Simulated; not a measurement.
# Formation energy and levels of the vacancy V_N in GaN (F-43m)

Charge states of V_N in GaN (F-43m), set against the band edges. Model: a cell of 54 host atoms with 1 N taken out.

Method: place-levels on r2SCAN runs: charge-transition levels and formation energies with image-charge correction and potential alignment at the atomic sites; PAW set soft_1.

## 1. The structure

The cell holds 53 atoms: 27 Ga and 26 N. Cell: a = 9.399 Å, b = 9.399 Å, c = 9.399 Å, α = 60.0°, β = 60.0°, γ = 60.0°. It derives from GaN (space group F-43m). Nearest the centre at fractional (0.417, 0.417, 0.417): Ga28 at 1.92 Å, Ga32 at 1.92 Å, Ga44 at 1.92 Å, Ga27 at 1.92 Å, N33 at 3.13 Å, N45 at 3.13 Å, N24 at 3.13 Å, N16 at 3.13 Å.

As a file:

```xyz
53
Lattice="0.0000 6.6461 6.6461 6.6461 0.0000 6.6461 6.6461 6.6461 0.0000" Properties=species:S:1:pos:R:3 pbc="T T T"
Ga    0.0000    0.0000    0.0000
N     1.1077    1.1077    1.1077
Ga    2.2154    2.2154    0.0000
N     3.3230    3.3230    1.1077
Ga    4.4307    4.4307    0.0000
N     5.5384    5.5384    1.1077
Ga    2.2154    0.0000    2.2154
N     3.3230    1.1077    3.3230
Ga    4.4307    2.2154    2.2154
N     5.5384    3.3230    3.3230
Ga    6.6461    4.4307    2.2154
N     7.7538    5.5384    3.3230
Ga    4.4307    0.0000    4.4307
N     5.5384    1.1077    5.5384
Ga    6.6461    2.2154    4.4307
N     7.7538    3.3230    5.5384
Ga    8.8614    4.4307    4.4307
N     9.9691    5.5384    5.5384
Ga    0.0000    2.2154    2.2154
N     1.1077    3.3230    3.3230
Ga    2.2154    4.4307    2.2154
N     3.3230    5.5384    3.3230
Ga    4.4307    6.6461    2.2154
N     5.5384    7.7538    3.3230
Ga    2.2154    2.2154    4.4307
N     3.3230    3.3230    5.5384
Ga    4.4307    4.4307    4.4307
Ga    6.6461    6.6461    4.4307
N     7.7538    7.7538    5.5384
Ga    4.4307    2.2154    6.6461
N     5.5384    3.3230    7.7538
Ga    6.6461    4.4307    6.6461
N     7.7538    5.5384    7.7538
Ga    8.8614    6.6461    6.6461
N     9.9691    7.7538    7.7538
Ga    0.0000    4.4307    4.4307
N     1.1077    5.5384    5.5384
Ga    2.2154    6.6461    4.4307
N     3.3230    7.7538    5.5384
Ga    4.4307    8.8614    4.4307
N     5.5384    9.9691    5.5384
Ga    2.2154    4.4307    6.6461
N     3.3230    5.5384    7.7538
Ga    4.4307    6.6461    6.6461
N     5.5384    7.7538    7.7538
Ga    6.6461    8.8614    6.6461
N     7.7538    9.9691    7.7538
Ga    4.4307    4.4307    8.8614
N     5.5384    5.5384    9.9691
Ga    6.6461    6.6461    8.8614
N     7.7538    7.7538    9.9691
Ga    8.8614    8.8614    8.8614
N     9.9691    9.9691    9.9691
```

The host's dielectric constants go in as inputs: 6.00 for the electrons alone, 10.56 with the ions, computed on the host (DFPT, PBEsol, on the r2SCAN cell), and a cell off the functional's own equilibrium shifts the ionic part.

The relaxed host is scaled by −1.5 % along all axes; the dielectric constants are those of the unstrained host.

The cell's shortest repeat is 9.4 Å.

## 2. The runs of each charge state

Levels follow from differences of total energies between charge states, each relaxed by itself.

Each atom starts 0.05 Å or so off its site in a random direction: a symmetric start keeps its symmetry, and would miss off-centre moves and Jahn–Teller distortions. Forces are taken on a 2×2×2 shifted mesh. The cell holds 1 electron more than the neutral one, with a uniform background that keeps it neutral on the whole.

The sampling was tested on the host first: at the k-points planned (1x1x1 shifted 0.25 0.25 0.25) its energy lies 0.068 eV an atom from the dense-mesh value, so the final energies take a denser sampling.

One of the inputs; charge, spin and start change from state to state.

Contents of qm1.relax/input.yaml:

```yaml
crystal:
  lattice:
    - [0.0, 2.21536049, 2.21536049]
    - [2.21536049, 0.0, 2.21536049]
    - [2.21536049, 2.21536049, 0.0]
  atoms:
    - { symbol: Ga, position: [0.0, 0.0, 0.0] }
    - { symbol: "N", position: [0.25, 0.25, 0.25] }
  supercell: [3, 3, 3]
  defects: [{ vacancy: 27 }]
total_charge: -1
basis:
  ecutwfc: 500
  xc_grid: 2
hamiltonian:
  xc: r2scan
  pseudopotentials: { kind: paw, paw: { folder: soft_1 } }
kpoints:
  mp_grid: { grid: [2, 2, 2], shift: [0.5, 0.5, 0.5] }
scf:
  occupations: { method: fixed }
  max_iter: 80
output:
  forces: true
  charged_corrections: { epsilon: 6.0, static_epsilon: 10.56 }
relax:
  f_tol: 0.02
  max_steps: 80
  random_displacement: { amplitude: 0.05, seed: 5493 }
checkpoint:
  write: "../qm1.relax.run"
  compress: false
  write_wavefunctions: true
  write_every: 100000
```

Command:

```console
> dft run input.yaml --threads 8 --pin off --max-ram 15073MiB --backend cpu --events-out ev --progress --plain --runs-dir out
```

The run of this state that the levels use, under r2SCAN:

Contents of qm1.point/input.yaml:

```yaml
crystal:
  checkpoint: "../qm1.relax.run"
  host: checkpoint
total_charge: -1
basis:
  ecutwfc: 500
  xc_grid: 2
hamiltonian:
  xc: r2scan
  pseudopotentials: { kind: paw, paw: { folder: soft_1 } }
kpoints:
  mp_grid: { grid: [2, 2, 2], shift: [0.5, 0.5, 0.5] }
scf:
  occupations: { method: fixed }
  max_iter: 80
output:
  forces: true
  eigenvalues: true
  charged_corrections:
    epsilon: 6.0
    static_epsilon: 10.56
    defect_position: [0.416667, 0.416667, 0.416667]
  eigenstates: { localisation: true }
  populations: true
  band_densities: [{ bands: [v1, v1] }, { bands: [c1, c1] }]
  write_density: true
  write_potential: true
  volumetric_format: npy
checkpoint:
  read: "../qm1.relax.run"
  write: "../qm1.point.run"
  compress: false
  write_wavefunctions: false
  write_every: 100000
```

Relaxations under r2SCAN at a 2×2×2 shifted mesh; times on 8 threads of Arm Neoverse V1, shared host:

```tsv
charge	moment (μB)	occupations	outcome	steps	largest displacement against the far atoms (Å)	time
−1	0	fixed	converged	11	0.29	5.5 min
0	1	fixed	converged	9	0.15	12 min
+1	0	fixed	converged	5	0.02	2.8 min
+2	1	fixed	converged	6	0.15	8.5 min
+3	0	fixed	converged	7	0.32	3.9 min
−1	2	fixed	converged	8	0.19	11 min
+3	2	fixed	converged	7	0.14	8.9 min
```

Single points under r2SCAN at a 2×2×2 shifted mesh; times on 8 threads of Arm Neoverse V1, shared host:

```tsv
charge	moment (μB)	occupations	outcome	time
−1	0	fixed	converged	31 s
0	1	fixed	converged	67 s
+1	0	fixed	converged	31 s
+2	1	fixed	converged	68 s
+3	0	fixed	converged	29 s
−1	2	fixed	converged	67 s
+3	2	fixed	converged	66 s
```

Distances (Å) from the ideal centre to the nearest atoms after relaxation with r2SCAN:

```tsv
charge	moment (μB)	1.	2.	3.	4.	5.	6.
−1	0	Ga 1.77	Ga 1.77	Ga 1.77	Ga 1.77	N 3.01	N 3.01
−1	2	Ga 1.76	Ga 1.76	Ga 1.77	Ga 1.77	N 3.10	N 3.10
0	1	Ga 1.83	Ga 1.83	Ga 1.83	Ga 1.84	N 3.06	N 3.06
+1	0	Ga 1.91	Ga 1.91	Ga 1.91	Ga 1.92	N 3.11	N 3.11
+2	1	Ga 2.06	Ga 2.06	Ga 2.07	Ga 2.07	N 3.12	N 3.12
+3	0	Ga 2.23	Ga 2.23	Ga 2.24	Ga 2.24	N 3.12	N 3.12
+3	2	Ga 2.06	Ga 2.06	Ga 2.06	Ga 2.06	N 3.12	N 3.12
```

## 3. Levels against the band edges, r2SCAN

A charged cell interacts with its images and the background, and its potential has another zero than the host's. place-levels removes the first by a point-charge model, screened by the static dielectric constant since the ions have relaxed around the charge, and the second by comparing potentials at atoms far from the defect.

The host is a run of the defect-free crystal in the same cutoffs, grids and k-points, so that basis and sampling errors cancel in part in the differences. The host is run in a cell of 2 atoms on a matching mesh. Its band edges are searched through the zone by a band path, so the gap is smaller than, or equal to, that on the mesh. Chemical potentials are energies per atom of N (N2 molecule), run with the same functional and cutoff.

Contents of levels.point.yaml:

```yaml
host:
  run: host.point.run
states: [qm1.point.run, q0_M1.point.run, qp1.point.run, qp2_M1.point.run, qp3.point.run, qm1_M2.point.run, qp3_M2.point.run]
geometry_from:
  qm1.point.run: qm1.relax.run
  q0_M1.point.run: q0_M1.relax.run
  qp1.point.run: qp1.relax.run
  qp2_M1.point.run: qp2_M1.relax.run
  qp3.point.run: qp3.relax.run
  qm1_M2.point.run: qm1_M2.relax.run
  qp3_M2.point.run: qp3_M2.relax.run
  host.point.run: host.relax.run
chemical_potentials:
  "N":
    energy: -384.814403
    dataset: "<sha256 of the dataset>"
epsilon: 6.0
static_epsilon: 10.56
vertical:
  - { from: qm1.point.run, to: qm1.point_neutral.run }
  - { from: qp1.point.run, to: qp1.point_neutral.run }
  - { from: qp2_M1.point.run, to: qp2_M1.point_neutral.run }
  - { from: qp3.point.run, to: qp3.point_neutral.run }
  - { from: qm1_M2.point.run, to: qm1_M2.point_neutral.run }
  - { from: qp3_M2.point.run, to: qp3_M2.point_neutral.run }
```

Command:

```console
> dft place-levels levels.point.yaml -- --threads 8 --pin off --max-ram 15073MiB
```

Numbers of over 12 decimals in the logs are rounded to 6 here.

Log:

```text
[... repeated set-up lines and file paths are left out, and long positions are rounded to six places ...]
(+3/+2) 0.630 eV beneath the valence edge, in the valence band
(+2/+1) 0.512 eV beneath the valence edge, in the valence band
(+1/0) 2.356 eV above the valence edge, 0.117 eV under the conduction edge
(0/-1) 2.713 eV above the valence edge, in the conduction band
formation energy of charge +3: +2.854 eV with the Fermi level at the valence edge
formation energy of charge +2: +2.224 eV with the Fermi level at the valence edge
formation energy of charge +1: +1.711 eV with the Fermi level at the valence edge
formation energy of charge 0: +4.068 eV with the Fermi level at the valence edge
formation energy of charge -1: +6.781 eV with the Fermi level at the valence edge
vertical -1 to 0: no energy, since no alignment is typed
  the change from vertical[0].from (qm1.point.run) to vertical[0].to (qm1.point_neutral.run): by its potential at epsilon 6 it stands at 0.414 0.415 0.414, with an rms radius of about 1.9 Å (1.1 1.1 1.1 Å across the planes of the cell's vectors); [...]
vertical +1 to 0: no energy, since no alignment is typed
  the change from vertical[1].from (qp1.point.run) to vertical[1].to (qp1.point_neutral.run): by its potential at epsilon 6 it stands at 0.414 0.415 0.414, with an rms radius of about 2.3 Å (1.3 1.3 1.3 Å across the planes of the cell's vectors); [...]
vertical +2 to 0: no energy, since no alignment is typed
  the change from vertical[2].from (qp2_M1.point.run) to vertical[2].to (qp2_M1.point_neutral.run): by its potential at epsilon 6 it stands at 0.409 0.408 0.408, with an rms radius of about 2.2 Å (1.3 1.3 1.3 Å across the planes of the cell's vectors); [...]
vertical +3 to 0: no energy, since no alignment is typed
  the change from vertical[3].from (qp3.point.run) to vertical[3].to (qp3.point_neutral.run): by its potential at epsilon 6 it stands at 0.398 0.398 0.398, with an rms radius of about 2.1 Å (1.2 1.2 1.2 Å across the planes of the cell's vectors); [...]
vertical -1 to 0: no energy, since no alignment is typed
  the change from vertical[4].from (qm1_M2.point.run) to vertical[4].to (qm1_M2.point_neutral.run): by its potential at epsilon 6 it stands at 0.415 0.412 0.416, with an rms radius of about 1.9 Å (1.2 0.9 1.2 Å across the planes of the cell's vectors); [...]
vertical +3 to 0: no energy, since no alignment is typed
  the change from vertical[5].from (qp3_M2.point.run) to vertical[5].to (qp3_M2.point_neutral.run): by its potential at epsilon 6 it stands at 0.411 0.411 0.411, with an rms radius of about 3.1 Å (1.8 1.8 1.8 Å across the planes of the cell's vectors); [...]
  edges by r2scan, gap 2.473 eV; the host is sampled to repeats of 18.80 Å
  the defect's cells are sampled to repeats of 18.80 Å, like sampling
  charge +3: -112404.1643 eV with its correction of +1.323 eV, at epsilon 10.56, aligned at sites: -0.2645 eV, mean over 19 atomic sites at or beyond 4.70 Å from the defect at [0.4167, 0.4167, 0.4167], with +0.000000 for the charge's moments and without [...]
  charge +2: -112394.6368 eV with its correction of +0.498 eV, at epsilon 10.56, aligned at sites: -0.2212 eV, mean over 19 atomic sites at or beyond 4.70 Å from the defect at [0.4167, 0.4167, 0.4167], with +0.000000 for the charge's moments and without [...]
  charge +1: -112384.9916 eV with its correction of +0.061 eV, at epsilon 10.56, aligned at sites: -0.1744 eV, mean over 19 atomic sites at or beyond 4.70 Å from the defect at [0.4167, 0.4167, 0.4167], with +0.000000 for the charge's moments and without [...]
  charge 0: +0.000 eV for its dipole among its images, +0.000 omitted
  charge -1: -112359.6071 eV with its correction of +0.362 eV, at epsilon 10.56, aligned at sites: -0.1273 eV, mean over 19 atomic sites at or beyond 4.70 Å from the defect at [0.4167, 0.4167, 0.4167], with -0.000000 for the charge's moments and without [...]
  charge +3: states[6] (qp3_M2.point.run) stands 0.327 eV higher, with a moment of 2.00 μB against 0.00
  charge -1: states[5] (qm1_M2.point.run) stands 0.299 eV higher, with a moment of 2.00 μB against 0.00
  of states[4] (qp3.point.run): it parts from the run that its charge is read beside by 3 carriers, of which the mean alone is read, by its potential at epsilon 6, taken for that of held ions (one typed too small widens it): that is narrow, but one of them [...]
  of states[3] (qp2_M1.point.run): it parts from the run that its charge is read beside by 2 carriers, of which the mean alone is read, by its potential at epsilon 6, taken for that of held ions (one typed too small widens it): that is narrow, but one of them [...]
  of states[2] (qp1.point.run): it parts from the run at its places by a charge that spreads by about 1.3 Å along one vector (1.3 Å or more is wide), by its potential at epsilon 6, taken for that of held ions (one typed too small widens it), where the cell [...]
  of states[1] (q0_M1.point.run): its alignment with the host at atomic sites is doubtful: the mean over the far sites moves by -0.0626 eV from their farther parts to their nearer, more than 0.05 eV. [...]
  of states[6] (qp3_M2.point.run): it parts from the run at its places by a charge that spreads by about 1.8 Å along one vector (1.3 Å or more is wide), by its potential at epsilon 6, taken for that of held ions (one typed too small widens it), where the cell [...]
  of states[5] (qm1_M2.point.run): stability_check_not_made
  of vertical[0].to (qm1.point_neutral.run): stability_check_not_made
  of vertical[1].from (qp1.point.run): it parts from the run at its places by a charge that spreads by about 1.3 Å along one vector (1.3 Å or more is wide), by its potential at epsilon 6, taken for that of held ions (one typed too small widens it), where the [...]
  of vertical[1].to (qp1.point_neutral.run): stability_check_not_made
  of vertical[2].from (qp2_M1.point.run): stability_check_not_made; [...]
  of vertical[2].to (qp2_M1.point_neutral.run): stability_check_not_made
  of vertical[3].from (qp3.point.run): its displacements don't fall off away from the defect: farther atoms stand 0.011 Å off the host's places. [...]
  of vertical[3].to (qp3.point_neutral.run): its displacements don't fall off away from the defect: farther atoms stand 0.011 Å off the host's places. [...]
  of vertical[4].from (qm1_M2.point.run): stability_check_not_made
  of vertical[4].to (qm1_M2.point_neutral.run): stability_check_not_made
  of vertical[5].from (qp3_M2.point.run): its moments are held at its close (magnetization.spin_locking), by a field of 0.126 eV a Bohr magneton, and its energy and levels are of the state that this holds: a run that lets them go can end lower; [...]
  of vertical[5].to (qp3_M2.point_neutral.run): stability_check_not_made
```

Elapsed: 0.84 s, on 8 threads of Arm Neoverse V1, shared host.

Levels between the charges placed, in eV above the valence top:

```tsv
	gap (eV)	(+3/+2)	(+2/+1)	(+1/0)	(0/−1)
r2SCAN	2.47	-0.63	-0.51	2.36	2.71
```

Corrections by state:

```tsv
charge	moment (μB)	image terms and alignment (eV)	band filling (eV)	ε used	over the lowest of its charge, as the program ranks them, band filling apart (eV)
+3	0.0	1.323	-	10.56	0.000
+2	1.0	0.498	-	10.56	0.000
+1	0.0	0.061	-	10.56	0.000
0	1.0	0.000	-	-	0.000
−1	0.0	0.362	-	10.56	0.000
+3	2.0	1.061	-	10.56	0.327
−1	2.0	0.355	-	10.56	0.299
```

The charged structures listed were also run neutral, and place-levels reads from each pair, by the potential or the spins, how wide the charge is by which they differ; that can be the carrier of either run.

```tsv
charge	rms radius (Å)	spread where it is widest against the cell (Å)	wide from (Å)	reading
+3	2.1	1.21	1.33	narrow
+2	2.2	1.27	1.33	narrow
+1	2.3	1.35	1.33	wide
−1	1.9	1.09	1.33	narrow
```

The neutral runs of these pairs need not share the spin of the lowest neutral state, and very wide values only mean spread over the cell.

From the program's caveats on the states, each cut to its opening words:

- charge +3: it parts from the run that its charge is read beside by 3 carriers, of which the mean alone is read, by its potential at epsilon 6, taken for that of held ions [...]
- charge +3: its alignment with the host at atomic sites is doubtful: the mean over the far sites moves by -0.4597 eV from their farther parts to their nearer, more than [...]
- charge +3: its displacements don't fall off away from the defect: farther atoms stand 0.011 Å off the host's places
- charge +2 (1 μB): it parts from the run that its charge is read beside by 2 carriers, of which the mean alone is read, by its potential at epsilon 6, taken for that of held ions [...]
- charge +2 (1 μB): its alignment with the host at atomic sites is doubtful: the mean over the far sites moves by -0.3014 eV from their farther parts to their nearer, more than [...]
- charge +2 (1 μB), 0 (1 μB), +3 (2 μB), −1 (2 μB): flagged: stability check not made
- charge +1: it parts from the run at its places by a charge that spreads by about 1.3 Å along one vector (1.3 Å or more is wide), by its potential at epsilon 6, taken for [...]
- charge +1: its alignment with the host at atomic sites is doubtful: the mean over the far sites moves by -0.1686 eV from their farther parts to their nearer, more than [...]
- charge 0 (1 μB): its alignment with the host at atomic sites is doubtful: the mean over the far sites moves by -0.0626 eV from their farther parts to their nearer, more than [...]
- charge +3 (2 μB): it parts from the run at its places by a charge that spreads by about 1.8 Å along one vector (1.3 Å or more is wide), by its potential at epsilon 6, taken for [...]
- charge +3 (2 μB): its alignment with the host at atomic sites is doubtful: the mean over the far sites moves by -0.1761 eV from their farther parts to their nearer, more than [...]
- charge +3 (2 μB): its moments are held at its close (magnetization.spin_locking), by a field of 0.126 eV a Bohr magneton, and its energy and levels are of the state that this [...]
- charge +3 (2 μB): filled levels lie above empty ones at the fixed electron count

The host's formation energy from the elements is -0.631 eV per atom at this strain; it sets how far the chemical potentials can move.

Limit set by the element alone; other compounds of these elements are not counted. Chemical potentials from the elements' reference states: Ga 0.00 eV, N -1.26 eV. Formation energies (Ga-rich), with the Fermi level at the valence top and at the conduction bottom (gap 2.47 eV):

```tsv
charge	at valence top (eV)	at conduction bottom (eV)	correction included (eV)
+3	1.59	9.01	1.32
+2	0.96	5.91	0.50
+1	0.45	2.92	0.06
0	2.81	2.81	0.00
−1	5.52	3.05	0.36
```

| Fermi level (eV) | lowest formation energy (eV) |
| --- | --- |
| 0.00 | 0.45 |
| 0.22 | 0.67 |
| 0.45 | 0.90 |
| 0.67 | 1.12 |
| 0.90 | 1.35 |
| 1.12 | 1.57 |
| 1.35 | 1.80 |
| 1.57 | 2.02 |
| 1.80 | 2.25 |
| 2.02 | 2.47 |
| 2.25 | 2.70 |
| 2.47 | 2.81 |

Limit set by the element alone; other compounds of these elements are not counted. Chemical potentials from the elements' reference states: N 0.00 eV, Ga -1.26 eV. Formation energies (N-rich), with the Fermi level at the valence top and at the conduction bottom (gap 2.47 eV):

```tsv
charge	at valence top (eV)	at conduction bottom (eV)	correction included (eV)
+3	2.85	10.27	1.32
+2	2.22	7.17	0.50
+1	1.71	4.18	0.06
0	4.07	4.07	0.00
−1	6.78	4.31	0.36
```

| Fermi level (eV) | lowest formation energy (eV) |
| --- | --- |
| 0.00 | 1.71 |
| 0.22 | 1.94 |
| 0.45 | 2.16 |
| 0.67 | 2.39 |
| 0.90 | 2.61 |
| 1.12 | 2.83 |
| 1.35 | 3.06 |
| 1.57 | 3.29 |
| 1.80 | 3.51 |
| 2.02 | 3.74 |
| 2.25 | 3.96 |
| 2.47 | 4.07 |

## 4. What came out

* gap of the host: 2.47 eV (r2SCAN)
* level (plus 3/plus 2): 0.63 eV below the valence top
* level (plus 2/plus 1): 0.51 eV below the valence top
* level (plus 1/0): 2.36 eV above the valence top
* level (0/minus 1): 2.71 eV above the valence top, past the conduction bottom
* lowest of the charges placed, just above the valence top (0.02 eV): +1
* lowest of the charges placed, just below the conduction bottom (0.02 eV): 0
* lowest formation energy at mid-gap of the charges run, Ga-rich: 1.69 eV
* lowest formation energy at mid-gap of the charges run, N-rich: 2.95 eV

**Reading.** Of the charges placed (−1, 0, +1, +2 and +3), the lowest changes at 2.36 eV (+1/0) above the valence top, in a gap of 2.47 eV. (+1/0) lies 0.12 eV from a band edge, less than the doubt on such levels. States placed: +3 at 0 μB and 2 μB; +2 at 1 μB; +1 at 0 μB; 0 at 1 μB; −1 at 0 μB and 2 μB. Other spin states or structures, where not listed, weren't placed. The program doubts the alignment of potentials for at least one state, a sign that the cell is small. Keep in mind: r2SCAN makes the gap too small and tends to spread out bound carriers; where a gas molecule sets a chemical potential or the host's formation energy, its binding is uncorrected.

[Logs are printed without paths, hosts, clocks, repeated set-up lines and the standing remarks that a program may print on its own settings, such as how far it seeks lower states.]

[Hosts, paths, dates, database ids (printed as entryN), source tags and the programs' standing remarks are cut or masked in the printed files.]

[Where a table of states has a column of steps, it counts the stored structures, which are thinned; the runs took as many ionic steps or more.]

[A defect's name tells the site on which it was built; relaxed atoms can leave that site.]

[For some hosts the program warned that the k-mesh of the response run may be too coarse for force constants and the static dielectric constant; such warnings are not shown here.]
